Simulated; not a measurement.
# Lu2CCl2 (layers cut from the bulk crystal): the gap up the ladder of methods

Wanted: a ladder of band gaps for Lu2CCl2 (layers cut from the bulk crystal), from density functionals to G0W0.

Main program and level: unnamed code; density functionals, hybrids and G0W0, plane waves, PAW.

In doubt: one-shot GW on d or f shells is unsure (step 6), so the values of those runs are not to be relied on.

## 1. The structure

The cell holds 5 atoms: 2 Cl, 2 Lu and 1 C. Cell: a = 3.531 Å, b = 3.531 Å, c = 35.200 Å, α = 90.0°, β = 90.0°, γ = 120.0°. It derives from Lu2CCl2. Vacuum lies along c.

The structure was relaxed with PBEsol-D3(BJ). At the settings of the band run the largest force is still 0.06 eV/Å. The runs that relaxed it are not among those shown. Spin-orbit coupling is left out unless a step names it. The default PAW set here is soft_2. Its files were made with PBE. The Coulomb interaction is cut off across the vacuum.

## 2. PBEsol on the 6×6×1 mesh

Levels along a band path and on the mesh show where this functional puts the band edges.

This step: DFT, PBEsol, plane waves, PAW.

File input.yaml:

```yaml
crystal:
  lattice:
    - [3.5308224587, 0.0, 0.0]
    - [-1.7654112294, 3.0577819455, 0.0]
    - [0.0, 0.0, 35.2]
  atoms:
    - { symbol: Cl, position: [0.2762067727, 0.7237932273, 0.4147911811] }
    - { symbol: Lu, position: [0.9428734393, 0.0571265607, 0.4635571155] }
    - { symbol: C, position: [0.609540106, 0.390459894, 0.5] }
    - { symbol: Lu, position: [0.2762067727, 0.7237932273, 0.5364428845] }
    - { symbol: Cl, position: [0.9428734393, 0.0571265607, 0.5852088189] }
  periodic: [true, true, false]
kpoints:
  mp_grid: { grid: [6, 6, 1] }
  band_path:
    path:
      - [0, 0, 0]
      - [0.5, 0, 0]
      - [0.3333333333333, 0.3333333333333, 0]
      - [0, 0, 0]
    npoints: 10
hamiltonian:
  xc: pbesol
scf:
  occupations: { method: fermi_dirac, width: 0.02 }
  n_extra_bands: 5
output:
  eigenvalues: true
  forces: true
  stress: true
  write_density: true
  write_potential: true
  elf: true
  volumetric_format: npy
```

Run with:

```
dft run input.yaml --threads 4 --pin off --max-ram 17510MiB --backend cpu --events-out ev --progress --plain --runs-dir out
```

Numbers of over 12 decimals in the logs are rounded to 6 here.

The log of the run:

```text
scf.n_extra_bands = 5 over 34 filled bands (N_el = 68.0): the run solves 39 bands
Engine: dft, aarch64-unknown-linux-gnu
Pseudopotentials: kind: paw
Pseudopotential: Cl, paw, valence charge 7, recommended cutoff 420 eV (normal), Cl.paw
Pseudopotential: Lu, paw, valence charge 25, recommended cutoff 420 eV (normal), Lu.paw
Pseudopotential: C, paw, valence charge 4, recommended cutoff 420 eV (normal), C.paw
Functional definition: PBEsol
  exchange = pbesol_x
  correlation = pbesol_c
Crystal: 5 atoms, lattice volume = 380.036 Å³
Basis set: ecut = 420 eV, 7383 PW (Γ), exchange–correlation on 48×48×480 points (8 copies of the dense FFT grid, shifted against one another)
Bands: 39, of which v1, the nominal top of the filled ones, is band 34 counted from 1 (33 counted from 0)
Symmetry: 12 space group operations
Space group: P-3m1 (ITA 164), of the structure as read, at distance tolerance 7.2e-5 Å
k-points: 7 of 36
Non-local potential: Cl, projectors of the file, l = 0: 2, l = 1: 2, l = 2: 2
Non-local potential: Lu, projectors of the file, l = 0: 3, l = 1: 2, l = 2: 2, l = 3: 3
Non-local potential: C, projectors of the file, l = 0: 2, l = 1: 2, l = 2: 1
PAW form: soft (Blöchl's): semilocal exchange-correlation on the pseudo side does not see the compensation charge
PAW frozen core: Cl, regenerated for the run's functional, and the local potential with it (the file was generated under x = pbe(κ = 0.804, μ = 0.219515), c = pbe(β = 0.066725))
PAW frozen core: Lu, regenerated for the run's functional, and the local potential with it (the file was generated under x = pbe(κ = 0.804, μ = 0.219515), c = pbe(β = 0.066725))
PAW frozen core: C, regenerated for the run's functional, and the local potential with it (the file was generated under x = pbe(κ = 0.804, μ = 0.219515), c = pbe(β = 0.066725))
PAW one-centre angular grid: Cl, 110 points (default); XC on 64 Gauss nodes
PAW one-centre angular grid: Lu, 590 points (default); XC on 64 Gauss nodes
PAW one-centre angular grid: C, 110 points (default); XC on 64 Gauss nodes
Initial density: superposition of atomic densities (neutral atoms: chi_scale 0, normalization atom), corrected by the library's trained network
Initial wavefunctions: pseudopotential atomic-orbital guess
Functional: x = pbesol(κ = 0.804, μ = 0.123457), c = pbesol(β = 0.046)
SCF iter   1: F=—  HF=-31599.138346 eV  |F-HF|=—  |Δ(HF+E_count)|=         —  Δρ=2.84e-3  dr2=4.99e-2  ethr=1.77e-3  ⟨swp⟩=13.6  Hψ=1889  notcnv=0
preconditioner: auto → Resta (q_TF=auto, 2.048 Å⁻¹)  ε∞=2.5  [insulator: Δε(μ)=0.689 eV  Ē_g=12.614 eV  σ=0.020 eV  W_gap=1.00  n_scr=22 (ndim 8)  ℏωp=15.2 eV  f_vac=0.743  D(μ)=0.00/eV (n_scr^D=0)  ε∞_Penn≈2.5  vacuum switching on, ρ_ref=1.2e-2 e/Å³]
SCF iter   2: F=—  HF=-31599.126498 eV  |F-HF|=—  |Δ(HF+E_count)|=   1.18e-2  Δρ=8.67e-4  dr2=2.13e-3  ethr=7.33e-5  ⟨swp⟩=4.7  Hψ=777  notcnv=0  defer=6
SCF iter   3: F=—  HF=-31599.126591 eV  |F-HF|=—  |Δ(HF+E_count)|=   9.30e-5  Δρ=4.18e-4  dr2=4.57e-4  ethr=3.14e-6  ⟨swp⟩=3.1  Hψ=707  notcnv=0  defer=6
SCF iter   4: F=—  HF=-31599.126664 eV  |F-HF|=—  |Δ(HF+E_count)|=   7.26e-5  Δρ=2.11e-4  dr2=1.43e-4  ethr=6.71e-7  ⟨swp⟩=3.4  Hψ=715  notcnv=0  defer=6
SCF iter   5: F=—  HF=-31599.126646 eV  |F-HF|=—  |Δ(HF+E_count)|=   1.74e-5  Δρ=6.69e-5  dr2=1.17e-5  ethr=2.10e-7  ⟨swp⟩=3.6  Hψ=690  notcnv=0  defer=6
SCF iter   6: F=—  HF=-31599.126764 eV  |F-HF|=—  |Δ(HF+E_count)|=   1.18e-4  Δρ=2.17e-5  dr2=2.22e-6  ethr=1.72e-8  ⟨swp⟩=3.0  Hψ=644  notcnv=0  defer=6
SCF iter   7: F=—  HF=-31599.126765 eV  |F-HF|=—  |Δ(HF+E_count)|=   5.90e-7  Δρ=9.02e-6  dr2=2.84e-7  ethr=3.26e-9  ⟨swp⟩=3.0  Hψ=628  notcnv=0  defer=6
SCF iter   8: F=-31599.126765 eV  HF=-31599.126765 eV  |F-HF|=3.39e-8  |Δ(HF+E_count)|=   3.64e-7  Δρ=2.45e-6  dr2=1.50e-8  ethr=1.47e-10  ⟨swp⟩=27.1  Hψ=3626  notcnv=0
SCF 1 converged in 8 iterations: F = -31599.126765 eV  dr2 = 1.50e-8
[...]
NSCF: frozen V_eff on 31 k-points
SCF converged after 8 iterations
Free energy (F): -31599.126765 eV
Harris-Foulkes:  -31599.126765 eV  (|F-HF|=3.39e-8)
Internal energy: -31599.126765 eV  (E = F + TS)
E sigma→0 (E₀):  -31599.126765 eV
Fermi energy:    -5.256419 eV
--- Per-component energies (eV) ---
  E_band       = -1130.718300
  E_kinetic    = 1255.691147
  E_local      = -274363.542926  (includes V_loc(G=0)·N_el)
  E_nonlocal   = 1246.134780
  E_hartree    = 135428.169164
  E_xc         = -696.909837
  E_vxc        = -822.779849  (∫ρ·V_xc dr)
  E_paw        = -15888.988491  (= ΣΔE_a)
  E_vpaw       = 697.443923  (= ΣTr[D̂ρ^β])
  E_aug_tail   = 0.000247  (compensation charges beyond the density's cutoff)
  E_ewald      = 121417.756850
  E_core_change = 2.562300  (= ΣΔE_core)
  E_smearing   = -0.000000  (= −TS)
  E_closure    = -0.000000  (closes the sum)
  Σ components = -31599.126765   (vs F -31599.126765, Δ=0.00e0)
--- Forces (eV/Å), atoms counted from 1 ---
  atom   1  Cl     0.00000000    -0.00000000    -0.05948427
  atom   2  Lu    -0.00000000     0.00000000    -0.04691324
  atom   3  C     -0.00000000    -0.00000000     0.00000000
  atom   4  Lu     0.00000000    -0.00000000     0.04691324
  atom   5  Cl    -0.00000000     0.00000000     0.05948427
  max |Σ_I F_I| component: 4.63e-18 eV/Å
--- 2D stress c σ (N/m, compression-positive) ---
        1.590081      -0.000000       0.000000
       -0.000000       1.590081       0.000000
        0.000000       0.000000       0.000000
  P = ½ c Tr σ = 1.5901 N/m
--- Band table (eV; the first three rows and the last of 7) ---
  k-point 0: bands = [... 30 lower, -8.2088, -6.7946, -5.6290, -5.6290, -2.3919, -2.3919, -2.2119, -1.4604, ... 1 higher]
  k-point 1: bands = [... 30 lower, -8.3164, -6.6725, -6.3304, -5.7479, -3.3134, -1.9366, -1.7862, -0.9254, ... 1 higher]
  k-point 2: bands = [... 30 lower, -8.5158, -7.0624, -6.4845, -5.7854, -4.4351, -1.3221, -0.9273, -0.3470, ... 1 higher]
  k-point 6: bands = [... 30 lower, -8.8665, -7.1246, -7.1246, -6.1316, -2.0393, -1.6064, -1.6064, -0.1169, ... 1 higher]
```

Wall time 5.6 s (4 threads of Arm Neoverse V2, shared host); peak memory 0.77 GiB.

Reading the cycles: dr2 is the Hartree energy of the density residual (eV), the measure of convergence; HF is the Harris–Foulkes estimate of the energy, which meets the free energy F at convergence.

Numbers from this step:

| Property | Result |
| --- | --- |
| filled bands | 34 |
| gap | 0.7531 eV |
| valence top at | Γ |
| conduction bottom at | M |
| least direct gap | 0.8826 eV |
| cell height | 35.2 Å |
| thickness between outer atoms | 5.999 Å |
| ionisation potential (top face) | 5.629 eV |
| electron affinity (top face) | 4.876 eV |

Over mesh and path the gap is 0.753 eV, from k = Γ to k = (0.500, 0.000, 0.000). The least direct gap found is 0.883 eV, at k = (0.500, 0.000, 0.000).

## 3. PBEsol+SOC on the 9×9×1 mesh

This run has two-component orbitals with spin-orbit coupling.

This step: DFT, PBEsol with spin-orbit coupling, plane waves, PAW.

Changes to input.yaml since step 2:

```diff
@@ -13,3 +13,3 @@
 kpoints:
-  mp_grid: { grid: [6, 6, 1] }
+  mp_grid: { grid: [9, 9, 1] }
   band_path:
@@ -25,3 +25,6 @@
   occupations: { method: fermi_dirac, width: 0.02 }
-  n_extra_bands: 5
+  n_extra_bands: 10
+magnetization:
+  noncollinear: true
+  spin_orbit: true
 output:
@@ -30,5 +33 @@
   stress: true
-  write_density: true
-  write_potential: true
-  elf: true
-  volumetric_format: npy
```

The log of the run:

```text
[...]
non-collinear run that drives no moment, with spin-orbit: no starting moment large enough to seed its density (crystal.atoms[].spin), no starting occupations that ask for one, no magnetisation constraint and no magnetic field, so the semilocal B_xc is pinned to zero
Crystal: 5 atoms, lattice volume = 380.036 Å³
Basis set: ecut = 420 eV, 7383 PW (Γ), exchange–correlation on 48×48×480 points (8 copies of the dense FFT grid, shifted against one another)
Bands: 78, of which v1, the nominal top of the filled ones, is band 68 counted from 1 (67 counted from 0)
Symmetry: 12 space group operations + 12 with time reversal
[...]
k-points: 12 of 81
Projection manifold: j_resolved (fully-relativistic pseudo-atomic orbitals)
[...]
atom   1  Cl     0.00000000    -0.00000000    -0.03259804
  atom   2  Lu    -0.00000000     0.00000000    -0.04981074
  atom   3  C     -0.00000000     0.00000000     0.00000000
  atom   4  Lu     0.00000000    -0.00000000     0.04981074
  atom   5  Cl    -0.00000000     0.00000000     0.03259804
  max |Σ_I F_I| component: 1.39e-17 eV/Å
--- 2D stress c σ (N/m, compression-positive) ---
        1.190335       0.000000       0.000000
        0.000000       1.190335       0.000000
        0.000000       0.000000       0.000000
  P = ½ c Tr σ = 1.1903 N/m
--- Band table (eV; the first three rows and the last of 12) ---
  k-point 0: bands = [... 64 lower, -5.6303, -5.6303, -5.6103, -5.6103, -2.4494, -2.4494, -2.4040, -2.4040, ... 6 higher]
  k-point 1: bands = [... 64 lower, -6.0113, -6.0113, -5.6879, -5.6879, -2.9024, -2.9024, -2.1722, -2.1722, ... 6 higher]
  k-point 2: bands = [... 64 lower, -6.5381, -6.5381, -5.7712, -5.7712, -3.7311, -3.7311, -1.7940, -1.7940, ... 6 higher]
  k-point 11: bands = [... 64 lower, -7.0346, -7.0346, -6.1187, -6.1187, -2.0412, -2.0412, -1.6579, -1.6579, ... 6 higher]
[key lines of the parts left out:]
SCF converged after 10 iterations
Magnetization: |M| = 0.0000 μB,  M = (+0.0000, +0.0000, +0.0000) μB
Free energy (F): -31632.688314 eV
Fermi energy:    -5.229394 eV
```

Elapsed: 93 s, on 4 threads; peak memory 2.1 GiB; 6 min of CPU time.

This step gave:

- filled bands: 68
- gap: 0.7380 eV
- valence top at: Γ
- conduction bottom at: M
- least direct gap: 0.8552 eV
- cell height: 35.2 Å
- thickness between outer atoms: 5.999 Å
- ionisation potential (top face): 5.610 eV
- electron affinity (top face): 4.872 eV

Over mesh and path the gap is 0.738 eV, from k = Γ to k = (0.500, 0.000, 0.000). The least direct gap found is 0.855 eV, at k = (0.500, 0.000, 0.000). On the 9×9×1 mesh alone the same run gives 0.789 eV, so that mesh misses an edge of PBEsol+SOC: 0.789 − 0.738 = +0.051 eV. PBEsol+SOC against PBEsol: 0.738 − 0.753 = −0.015 eV. The runs also differ in mesh (6×6×1 and 9×9×1), so how much of this comes from spin-orbit coupling alone is not known.

## 4. HSE06 on the 6×6×1 mesh

HSE06 mixes in a quarter of exact exchange at short range.

This step: DFT, HSE06, plane waves, PAW.

File input.yaml:

```yaml
crystal:
  lattice:
    - [3.5308224587, 0.0, 0.0]
    - [-1.7654112294, 3.0577819455, 0.0]
    - [0.0, 0.0, 35.2]
  atoms:
    - { symbol: Cl, position: [0.2762067727, 0.7237932273, 0.4147911811] }
    - { symbol: Lu, position: [0.9428734393, 0.0571265607, 0.4635571155] }
    - { symbol: C, position: [0.609540106, 0.390459894, 0.5] }
    - { symbol: Lu, position: [0.2762067727, 0.7237932273, 0.5364428845] }
    - { symbol: Cl, position: [0.9428734393, 0.0571265607, 0.5852088189] }
  periodic: [true, true, false]
kpoints:
  mp_grid: { grid: [6, 6, 1] }
  band_path:
    path: [[0.0, 0.0, 0.0], [0.5, 0.0, 0.0], [0.3333333333, 0.3333333333, 0.0]]
    npoints: 1
hamiltonian:
  xc: hse06
scf:
  occupations: { method: fixed }
  n_extra_bands: 5
  convergence: { dr2_threshold: 1.0e-10 }
output:
  eigenvalues: true
```

The log of the run:

```text
[...]
davidson cushion auto → on  (no smearing: the cushion is to keep the highest requested band from converging to the state above it; pin scf.eigensolver.cushion to override)
Crystal: 5 atoms, lattice volume = 380.036 Å³
Basis set: ecut = 420 eV, 7383 PW (Γ)
Bands: 39, of which v1, the nominal top of the filled ones, is band 34 counted from 1 (33 counted from 0)
Symmetry: 12 space group operations
[...]
k-points: 7 of 36
[...]
k-point 0: bands = [... 30 lower, -9.3439, -7.4924, -6.1700, -6.1700, -1.7728, -1.7728, -1.6124, -0.8330, ... 1 higher]
  k-point 1: bands = [... 30 lower, -9.4791, -7.3387, -6.9207, -6.2834, -2.8162, -1.3584, -1.1254, -0.4615, ... 1 higher]
  k-point 2: bands = [... 30 lower, -9.7382, -7.7918, -7.0888, -6.3336, -4.0418, -0.7395, -0.2514, 0.4329, ... 1 higher]
  k-point 6: bands = [... 30 lower, -10.4138, -7.8054, -7.8054, -6.7134, -1.4522, -1.0012, -1.0012, 0.6092, ... 1 higher]
  the weakly bound empty levels are not read free of the cell's end (exact_exchange)
[key lines of the parts left out:]
Free energy (F): -31883.770430 eV
Fermi energy:    -6.169989 eV
```

The job ended after 1.8 min (4 threads; peak memory 6 GiB).

Numbers from this step:

```
gap                             : 1.653 eV
valence top at                  : Γ
conduction bottom at            : M
least direct gap                : 1.798 eV
ionisation potential (top face) : 6.170 eV
electron affinity (top face)    : 4.517 eV
exact-exchange fraction         : 0.25
```

Over mesh and listed points the gap is 1.653 eV, from k = Γ to k = (0.500, 0.000, 0.000). The least direct gap found is 1.798 eV, at k = (0.500, 0.000, 0.000). HSE06 against PBEsol: 1.653 − 0.753 = +0.900 eV, with the same mesh, files and cutoff, and both edges at the same k points.

## 5. PBE0 on the 6×6×1 mesh

PBE0 mixes in a quarter of exact exchange at all distances.

This step: DFT, PBE0, plane waves, PAW.

Changes to input.yaml since step 4:

```diff
@@ -18,3 +18,3 @@
 hamiltonian:
-  xc: hse06
+  xc: pbe0
 scf:
@@ -22,3 +22,2 @@
   n_extra_bands: 5
-  convergence: { dr2_threshold: 1.0e-10 }
 output:
```

The log of the run:

```text
[...]
Crystal: 5 atoms, lattice volume = 380.036 Å³
Basis set: ecut = 420 eV, 7383 PW (Γ)
Bands: 39, of which v1, the nominal top of the filled ones, is band 34 counted from 1 (33 counted from 0)
Symmetry: 12 space group operations
[...]
k-points: 7 of 36
[...]
SCF iter   1: F=—  HF=-31882.359120 eV  |F-HF|=—  |Δ(HF+E_count)|=         —  Δρ=1.91e-3  dr2=1.76e-2  ethr=1.77e-3  ⟨swp⟩=11.1  Hψ=1399  notcnv=0
[...]
k-point 0: bands = [... 30 lower, -9.7391, -7.8775, -6.5307, -6.5307, -1.4081, -1.4081, -1.2511, -0.4902, ... 1 higher]
  k-point 1: bands = [... 30 lower, -9.8757, -7.7232, -7.3005, -6.6468, -2.4652, -0.9957, -0.7528, -0.1449, ... 1 higher]
  k-point 2: bands = [... 30 lower, -10.1378, -8.1881, -7.4741, -6.6961, -3.7101, -0.3757, 0.1198, 0.8010, ... 1 higher]
  k-point 6: bands = [... 30 lower, -10.8202, -8.2097, -8.2097, -7.0973, -1.0816, -0.6251, -0.6251, 0.9897, ... 1 higher]
  the weakly bound empty levels are not read free of the cell's end (exact_exchange)
[key lines of the parts left out:]
Free energy (F): -31879.766492 eV
Fermi energy:    -6.530746 eV
```

Run time: 94 s. Hardware: 4 threads; peak memory 6 GiB; 5.9 min of CPU time.

Numbers from this step:

```yaml
gap: 2.336 eV
valence_top_at: Γ
conduction_bottom_at: M
least_direct_gap: 2.479 eV
ionisation_potential_top_face: 6.531 eV
electron_affinity_top_face: 4.194 eV
exact_exchange_fraction: 0.25
```

Over mesh and listed points the gap is 2.336 eV, from k = Γ to k = (0.500, 0.000, 0.000). The least direct gap found is 2.479 eV, at k = (0.500, 0.000, 0.000). PBE0 against HSE06: 2.336 − 1.653 = +0.683 eV, with the same mesh, files and cutoff, and both edges at the same k points.

## 6. G0W0@PBEsol, 6×6×1 mesh, 452 empty bands, screening to 65 eV

G0W0 replaces the xc potential by a self-energy built once from the orbitals of the start. Levels are corrected in the window of bands that the input names, at points of the mesh.

This step: G0W0 on PBEsol, plane waves, PAW.

Changes to input.yaml since step 5:

```diff
@@ -14,11 +14,12 @@
   mp_grid: { grid: [6, 6, 1] }
-  band_path:
-    path: [[0.0, 0.0, 0.0], [0.5, 0.0, 0.0], [0.3333333333, 0.3333333333, 0.0]]
-    npoints: 1
 hamiltonian:
-  xc: pbe0
+  xc: pbesol
 scf:
   occupations: { method: fixed }
-  n_extra_bands: 5
-output:
-  eigenvalues: true
+  convergence: { dr2_threshold: 1.0e-10 }
+gw:
+  n_empty_bands: 452
+  ecut_chi: 65.0
+  qp_bands: [v2, c2]
+  qp_kpoints: band_edges
+  screening: { model: contour_deformation }
```

The log of the run:

```text
[...]
Crystal: 5 atoms, lattice volume = 380.036 Å³
Basis set: ecut = 420 eV, 7383 PW (Γ)
Bands: 41, of which v1, the nominal top of the filled ones, is band 34 counted from 1 (33 counted from 0)
Symmetry: 12 space group operations
[...]
k-points: 7 of 36
[...]
1    36     -1.9366    -9.2438    -4.5167   -14.3639  0.6853    -1.2695    -1.3332  root
[...]
6    33     -7.1247   -18.8729     2.8381   -15.7729  0.6257    -7.3956    -7.3866  root
     6    34     -6.1317   -18.6062     2.4225   -15.9202  0.6577    -6.4034    -6.3952  root
     6    35     -2.0393    -9.4559    -4.5849   -14.6389  0.6702    -1.4098    -1.4413  root
     6    36     -1.6065    -9.9733    -4.6771   -15.2503  0.6999    -0.9284    -1.0066  root
[key lines of the parts left out:]
SCF converged after 10 iterations
Free energy (F): -31599.126801 eV
Fermi energy:    -5.629074 eV
```

Wall time 4 min (4 threads); peak memory 3.2 GiB.

Numbers from this step:

```
bands summed                                    : 486
plane waves in the screening matrix             : 461
G0W0 gap over the corrected points              : 1.541 eV
k of the valence top                            : 0, 0, 0
k of the conduction bottom                      : 0, -0.5, 0
starting gap on the mesh                        : 0.7531 eV
Z at the valence top                            : 0.6669
Z at the conduction bottom                      : 0.6949
least direct G0W0 gap over the corrected points : 1.617 eV
```

Over all 7 irreducible mesh points the G0W0 gap is 1.541 eV, from k = Γ to k = (0.000, -0.500, 0.000). The PBEsol gap of this run on the mesh is 0.753 eV. The two states that bound the G0W0 gap lie that far apart at the start, so the correction of the gap is 1.541 − 0.753 = +0.788 eV.

(Continued in part 2 of 2.)

[Paths, hosts, dates, memory and timing lines, banners, echoed tables and standing remarks are left out of the program output.]

[Logs are printed without paths, hosts, clocks, repeated set-up lines and the standing remarks that a program may print on its own settings, such as how far it seeks lower states.]

[Runs of the session that timed out or met a known fault of the program may be left out.]

[Cells called generated may have been cut or substituted from an entry of the Crystallography Open Database or the Materials Project.]

[Hosts, paths, dates, database ids (printed as entryN), source tags and the programs' standing remarks are cut or masked in the printed files.]
